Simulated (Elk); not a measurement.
# Magnetic state of SrMn2P2 from several starts, part 2 of 2

Aim: find out whether SrMn2P2 carries moments, and which collinear order costs least.

Elk 11.2.3 (patched build); PBE; all-electron APW+lo, Dirac cores, scalar-relativistic bands.

So far. Step 2 (Run 1 (ferro ++)): After 25 cycles the largest moment stands at 2.07 μB.

### 3. Start 2: antiferro +-

Another pattern of signs weighs the neighbour shells otherwise.

Input file elk.in:

```
tasks
  0

xctype
  20

rgkmax
  7.0

nempty
  12

swidth
  0.002

reducebf
  0.5

epsengy
  1e-05

maxscl
  100

lmaxi
  3

spinpol
  .true.

sppath
  './'

avec
  7.27870795991 0.00000000000 0.00000000000
  -3.63935397995 6.30354600004 0.00000000000
  0.00000000000 0.00000000000 13.46571026337

atoms
  3
  'Sr.in'
  1
  0.0000000000 0.0000000000 0.0000000000   0.000000 0.000000 0.000000
  'Mn.in'
  2
  0.6666666700 0.3333333300 0.3877740000   0.000000 0.000000 -0.262500
  0.3333333300 0.6666666700 0.6122260000   0.000000 0.000000 0.262500
  'P.in'
  2
  0.6666666700 0.3333333300 0.7059410000   0.000000 0.000000 0.000000
  0.3333333300 0.6666666700 0.2940590000   0.000000 0.000000 0.000000

ngridk
  8 8 4
```

Run with:

```sh
OMP_NUM_THREADS=2 elk
```

Numbers of over 12 decimals in the logs are rounded to 6 here.

The program printed:

```text
Warning(gndstate): core states of species 3 leak from the muffin-tin :   0.8809574812E-03

--- INFO.OUT ---
┌─────────────────────────┐
│ Elk code version 11.2.3 │
└─────────────────────────┘

All units are atomic (Hartree, Bohr, etc.)

┌─────────────────────────────────────────────────┐
│ Ground-state run starting from atomic densities │
└─────────────────────────────────────────────────┘

Lattice vectors :
   7.278707960       0.000000000       0.000000000
  -3.639353980       6.303546000       0.000000000
   0.000000000       0.000000000       13.46571026

Species : 1 (Sr)
 parameters loaded from : Sr.in
 name : strontium
 nuclear charge    :   -38.00000000
 electronic charge :    38.00000000
 atomic mass :    159721.4892
 muffin-tin radius :    2.600000000
 number of radial points in muffin-tin :   1193
 inner part over the whole radius :   0.9909106339E-02
 number on inner part of muffin-tin    :    847
 approximate nuclear radius :   0.8067967193E-04
 number of mesh points to nuclear radius :    415
 atomic positions (lattice), magnetic fields (Cartesian) :
  1 :   0.00000000  0.00000000  0.00000000    0.00000000  0.00000000  0.00000000

Species : 2 (Mn)
 parameters loaded from : Mn.in
 name : manganese
 nuclear charge    :   -25.00000000
 electronic charge :    25.00000000
 atomic mass :    100145.9370
 muffin-tin radius :    2.209223289
 number of radial points in muffin-tin :    993
 inner part over the whole radius :   0.9885921301E-02
 number on inner part of muffin-tin    :    698
 approximate nuclear radius :   0.7074591925E-04
 number of mesh points to nuclear radius :    332
 atomic positions (lattice), magnetic fields (Cartesian) :
  1 :  -0.33333333  0.33333333  0.38777400    0.00000000  0.00000000 -0.26250000
  2 :   0.33333333 -0.33333333 -0.38777400    0.00000000  0.00000000  0.26250000

Species : 3 (P)
 parameters loaded from : P.in
 name : phosphorus
 nuclear charge    :   -15.00000000
 electronic charge :    15.00000000
 atomic mass :    56461.71230
 muffin-tin radius :    2.025121348
 number of radial points in muffin-tin :    793
 inner part over the whole radius :   0.9854957698E-02
 number on inner part of muffin-tin    :    552
 approximate nuclear radius :   0.6081821256E-04
 number of mesh points to nuclear radius :    250
 atomic positions (lattice), magnetic fields (Cartesian) :
  1 :  -0.33333333  0.33333333 -0.29405900    0.00000000  0.00000000  0.00000000
  2 :   0.33333333 -0.33333333  0.29405900    0.00000000  0.00000000  0.00000000

Total number of atoms per unit cell :    5
Total muffin-tin volume :    233.5312778
 ratio of muffin-tin to unit cell volume :   0.3779867435

Spin treatment :
 spin-polarised
 global magnetic field (Cartesian) :    0.000000000       0.000000000       0.000000000
 collinear magnetisation in z-direction

Number of Bravais lattice symmetries :   24
Number of crystal symmetries         :   12
Crystal has inversion symmetry
Real symmetric eigensolver will be used

k-point grid :      8     8     4
k-point offset :    0.000000000       0.000000000       0.000000000
k-point set is reduced with full crystal symmetry group
Total number of k-points :       35

Muffin-tin radius times maximum |G+k| :    7.000000000
 using average radius
Maximum |G+k| for APW functions       :    3.162072684
Maximum (1/2)|G+k|²                   :    4.999351829
Maximum |G| for potential and density :    12.00000000
Constant for pseudocharge density :    8
 order of it for each species :   15  15  15
 order of it for pair densities of each species (exact exchange by exxq0 0: 15) :   13  10   7
Radial integration step length :    1

G-vector grid sizes :     28    28    54
Number of G-vectors :    17979

Maximum angular momentum used for
 APW functions            :    8
 outer part of muffin-tin :    6
 inner part of muffin-tin :    3

Number of empty states         :     60
Total number of valence states :    172
Total number of core states    :     68

Third-order local-orbitals added for an l without core states : T
Total number of local-orbitals :     64

Exchange-correlation functional :     20     0     0
 Perdew-Burke-Ernzerhof, Phys. Rev. Lett. 77, 3865 (1996)
 gradient requirement :    1
 generalised gradient approximation (GGA)

Smearing type :    3
 Fermi-Dirac
Smearing width :   0.2000000000E-02
Effective electronic temperature (K) :    631.5500496

Mixing type :    3
 Broyden mixing, J. Phys. A: Math. Gen. 17, L317 (1984)

Kohn-Sham potential initialised from atomic data

┌──────────────────────────────┐
│ Self-consistent loop started │
└──────────────────────────────┘

┌─────────────────┐
│ Loop number : 1 │
└─────────────────┘

Energies :
 Fermi                       :     0.161685
 sum of occupied eigenvalues :     -3605.3816091985
 electron kinetic            :      6308.5785283096
 core electron kinetic       :      6006.1731423583
 Coulomb                     :     -12234.676080346
 Coulomb potential           :     -9566.5208144719
 nuclear-nuclear             :     -836.49162167541
 electron-nuclear            :     -13249.570949566
 Hartree                     :      1851.3864908959
 Madelung                    :     -7451.4156731100
 xc potential                :     -347.20718813420
 xc effective B-field        :    -0.228622
 external B-field            :      0.000000
 exchange                    :     -251.26927504640
 correlation                 :     -5.375927
 electron entropic           :    -0.15386424121864E-02
 total energy                :     -6182.7442923180
 (external B-field energy excluded from total)

Density of states at Fermi energy :    121.2319521
 (states/Hartree/unit cell)

Estimated indirect band gap :   0.2136255316E-02
 from k-point 10 to k-point 9
Estimated direct band gap   :   0.2018890052E-01
 at k-point 10

Charges :
 core                        :    68.00000000
 valence                     :    50.00000000
 interstitial                :    8.688788696
 muffin-tins (core leakage)
  species : 1 (Sr)
   atom 1                    :    35.90965642     (  0.2902403397E-04)
  species : 2 (Mn)
   atom 1                    :    23.66894971     ( -0.2199023044E-06)
   atom 2                    :    23.66894971     ( -0.2199023044E-06)
  species : 3 (P)
   atom 1                    :    13.03182773     (  0.8911063930E-03)
   atom 2                    :    13.03182773     (  0.8911063930E-03)
 total in muffin-tins        :    109.3112113
 total calculated charge     :    117.9979628
 total charge                :    118.0000000
 error                       :   0.2037246034E-02

Moments :
 interstitial                :  -0.5700989323E-16
 muffin-tins
  species : 1 (Sr)
   atom 1                    :  -0.1669311769E-21
  species : 2 (Mn)
   atom 1                    :    2.412791322
   atom 2                    :   -2.412791322
  species : 3 (P)
   atom 1                    :   0.1694128735E-01
   atom 2                    :  -0.1694128735E-01
 total in muffin-tins        :  -0.8916478667E-15
 total moment                :  -0.9486577599E-15

[... earlier loops left out ...]

┌──────────────────┐
│ Loop number : 24 │
└──────────────────┘

Energies :
 Fermi                       :     0.280478
 sum of occupied eigenvalues :     -3593.5629509735
 electron kinetic            :      6308.5041103644
 core electron kinetic       :      6005.4258607450
 Coulomb                     :     -12233.497723154
 Coulomb potential           :     -9569.0059610486
 nuclear-nuclear             :     -836.49162167541
 electron-nuclear            :     -13244.611221819
 Hartree                     :      1847.6051203407
 Madelung                    :     -7448.9947426296
 xc potential                :     -332.77853690931
 xc effective B-field        :    -0.282561
 external B-field            :      0.000000
 exchange                    :     -251.09659210101
 correlation                 :     -5.375312
 electron entropic           :    -0.14401453461515E-02
 total energy                :     -6181.4669569904
 (external B-field energy excluded from total)

Density of states at Fermi energy :    111.7748795
 (states/Hartree/unit cell)

Estimated indirect band gap :   0.5333009839E-03
 from k-point 7 to k-point 12
Estimated direct band gap   :   0.1353712675E-01
 at k-point 3

Charges :
 core                        :    68.00000000
 valence                     :    50.00000000
 interstitial                :    9.016483124
 muffin-tins (core leakage)
  species : 1 (Sr)
   atom 1                    :    36.04639618     (  0.2855512262E-04)
  species : 2 (Mn)
   atom 1                    :    23.51637785     ( -0.2199029421E-06)
   atom 2                    :    23.51637785     ( -0.2199029421E-06)
  species : 3 (P)
   atom 1                    :    12.95218249     (  0.8809574812E-03)
   atom 2                    :    12.95218249     (  0.8809574812E-03)
 total in muffin-tins        :    108.9835169
 total calculated charge     :    117.9979981
 total charge                :    118.0000000
 error                       :   0.2001874057E-02

Moments :
 interstitial                :   0.1284008834E-16
 muffin-tins
  species : 1 (Sr)
   atom 1                    :  -0.5381458251E-21
  species : 2 (Mn)
   atom 1                    :    2.675507312
   atom 2                    :   -2.675507312
  species : 3 (P)
   atom 1                    :   0.2691063014E-01
   atom 2                    :  -0.2691063014E-01
 total in muffin-tins        :  -0.4579669977E-15
 total moment                :  -0.4451269093E-15

┌──────────────────────────────┐
│ Self-consistent loop stopped │
└──────────────────────────────┘

Warning : core states of species 3 leak from the muffin-tin :   0.8809574812E-03

Wrote STATE.OUT
```

Run time: 8.2 min. Hardware: 2 threads of Arm Neoverse V1, shared host; peak memory 0.3 GiB; 16 min of CPU time.

Spin moment in the muffin-tin sphere by atom:

| atom | spin moment in the muffin-tin sphere (μB) |
| --- | --- |
| Sr1 | 0.00 |
| Mn2 | 2.68 |
| Mn3 | -2.68 |
| P4 | 0.03 |
| P5 | -0.03 |

Numbers from this step:

```
density of states at the Fermi level : 4.108 states/eV/cell
moment between the spheres           : 0 μB
magnetization                        : 0 μB
final state                          : antiferromagnetic
```

It lies 58.5 meV a seeded atom under the first start, and its largest moment is 2.68 μB against 2.07 μB.

### 4. Order 3, typed as no spin polarisation

A run without seeds gives the energy of the state without moments.

elk.in: that of step 3 with these lines changed.

```diff
@@ -15,5 +15,2 @@
 
-reducebf
-  0.5
-
 epsengy
@@ -26,5 +23,2 @@
   3
-
-spinpol
-  .true.
 
@@ -45,4 +39,4 @@
   2
-  0.6666666700 0.3333333300 0.3877740000   0.000000 0.000000 -0.262500
-  0.3333333300 0.6666666700 0.6122260000   0.000000 0.000000 0.262500
+  0.6666666700 0.3333333300 0.3877740000   0.000000 0.000000 0.000000
+  0.3333333300 0.6666666700 0.6122260000   0.000000 0.000000 0.000000
   'P.in'
```

Run with:

```sh
OMP_NUM_THREADS=2 elk
```

The program printed:

```text
Warning(gndstate): core states of species 3 leak from the muffin-tin :   0.8737873840E-03

--- INFO.OUT ---
┌─────────────────────────┐
│ Elk code version 11.2.3 │
└─────────────────────────┘

All units are atomic (Hartree, Bohr, etc.)

┌─────────────────────────────────────────────────┐
│ Ground-state run starting from atomic densities │
└─────────────────────────────────────────────────┘

Lattice vectors :
   7.278707960       0.000000000       0.000000000
  -3.639353980       6.303546000       0.000000000
[...]
atom 2                    :    23.54093016     ( -0.2199034199E-06)
  species : 3 (P)
   atom 1                    :    12.91623696     (  0.8737873840E-03)
   atom 2                    :    12.91623696     (  0.8737873840E-03)
 total in muffin-tins        :    108.9597703
 total calculated charge     :    117.9980122
 total charge                :    118.0000000
 error                       :   0.1987786754E-02

┌──────────────────────────────┐
│ Self-consistent loop stopped │
└──────────────────────────────┘

Warning : core states of species 3 leak from the muffin-tin :   0.8737873840E-03

Wrote STATE.OUT

[key lines of the parts left out:]
total energy                :     -6181.4457907671
```

It took 51 s on 2 threads; peak memory 0.14 GiB.

Numbers from this step:

```
density of states at the Fermi level : 8.292 states/eV/cell
final state                          : non-magnetic (no spin polarisation)
```

It lies 229 meV a seeded atom over the first start.

### 5. Ranking

These are free energies at a smearing of 0.0544 eV, so its entropy term is in the differences. They are divided by the number of seeded atoms, so that cells of unlike size compare.

Orders:

| start | final state | typed order kept | energy over the lowest (meV a seeded atom) | largest sphere moment (μB) | net moment (μB a primitive cell) | DOS at the Fermi level (states/eV a primitive cell) | mesh matched | CPU time (s) |
| --- | --- | --- | --- | --- | --- | --- | --- | --- |
| ferro ++ | ferromagnetic | yes | 58.5 | 2.069 | 4.159 | 3.477 | yes | 1015 |
| antiferro +- | antiferromagnetic | yes | 0 | 2.676 | 0 | 4.108 | yes | 954.8 |
| no spin polarisation | non-magnetic | - | 288 | 0 | 0 | 8.292 | yes | 98.93 |

### 6. Results

| Property | Result |
| --- | --- |
| lowest state found | antiferromagnetic (typed antiferro +-) |
| largest site moment | 2.68 μB |
| next state | ferromagnetic, 58.5 meV a seeded atom higher |
| energy gained by spin polarisation | 288 meV a seeded atom |

What this shows: The lowest state found is antiferromagnetic, reached from the start antiferro +-, with moments up to 2.68 μB. The next state costs 59 meV a seeded atom. This is the lowest of 3 finished starts, no proof of the ground state.

[Logs and program files are shortened in this print: banners, set-up blocks, solver, clock and traceback lines can be left out without a mark of their own.]

[Logs are printed without paths, hosts, clocks, repeated set-up lines and the standing remarks that a program may print on its own settings, such as how far it seeks lower states.]

[Hosts, paths, dates, database ids (printed as entryN), source tags and the programs' standing remarks are cut or masked in the printed files.]

[Where a cell is said to come from a database of computed structures, the database is the Materials Project.]
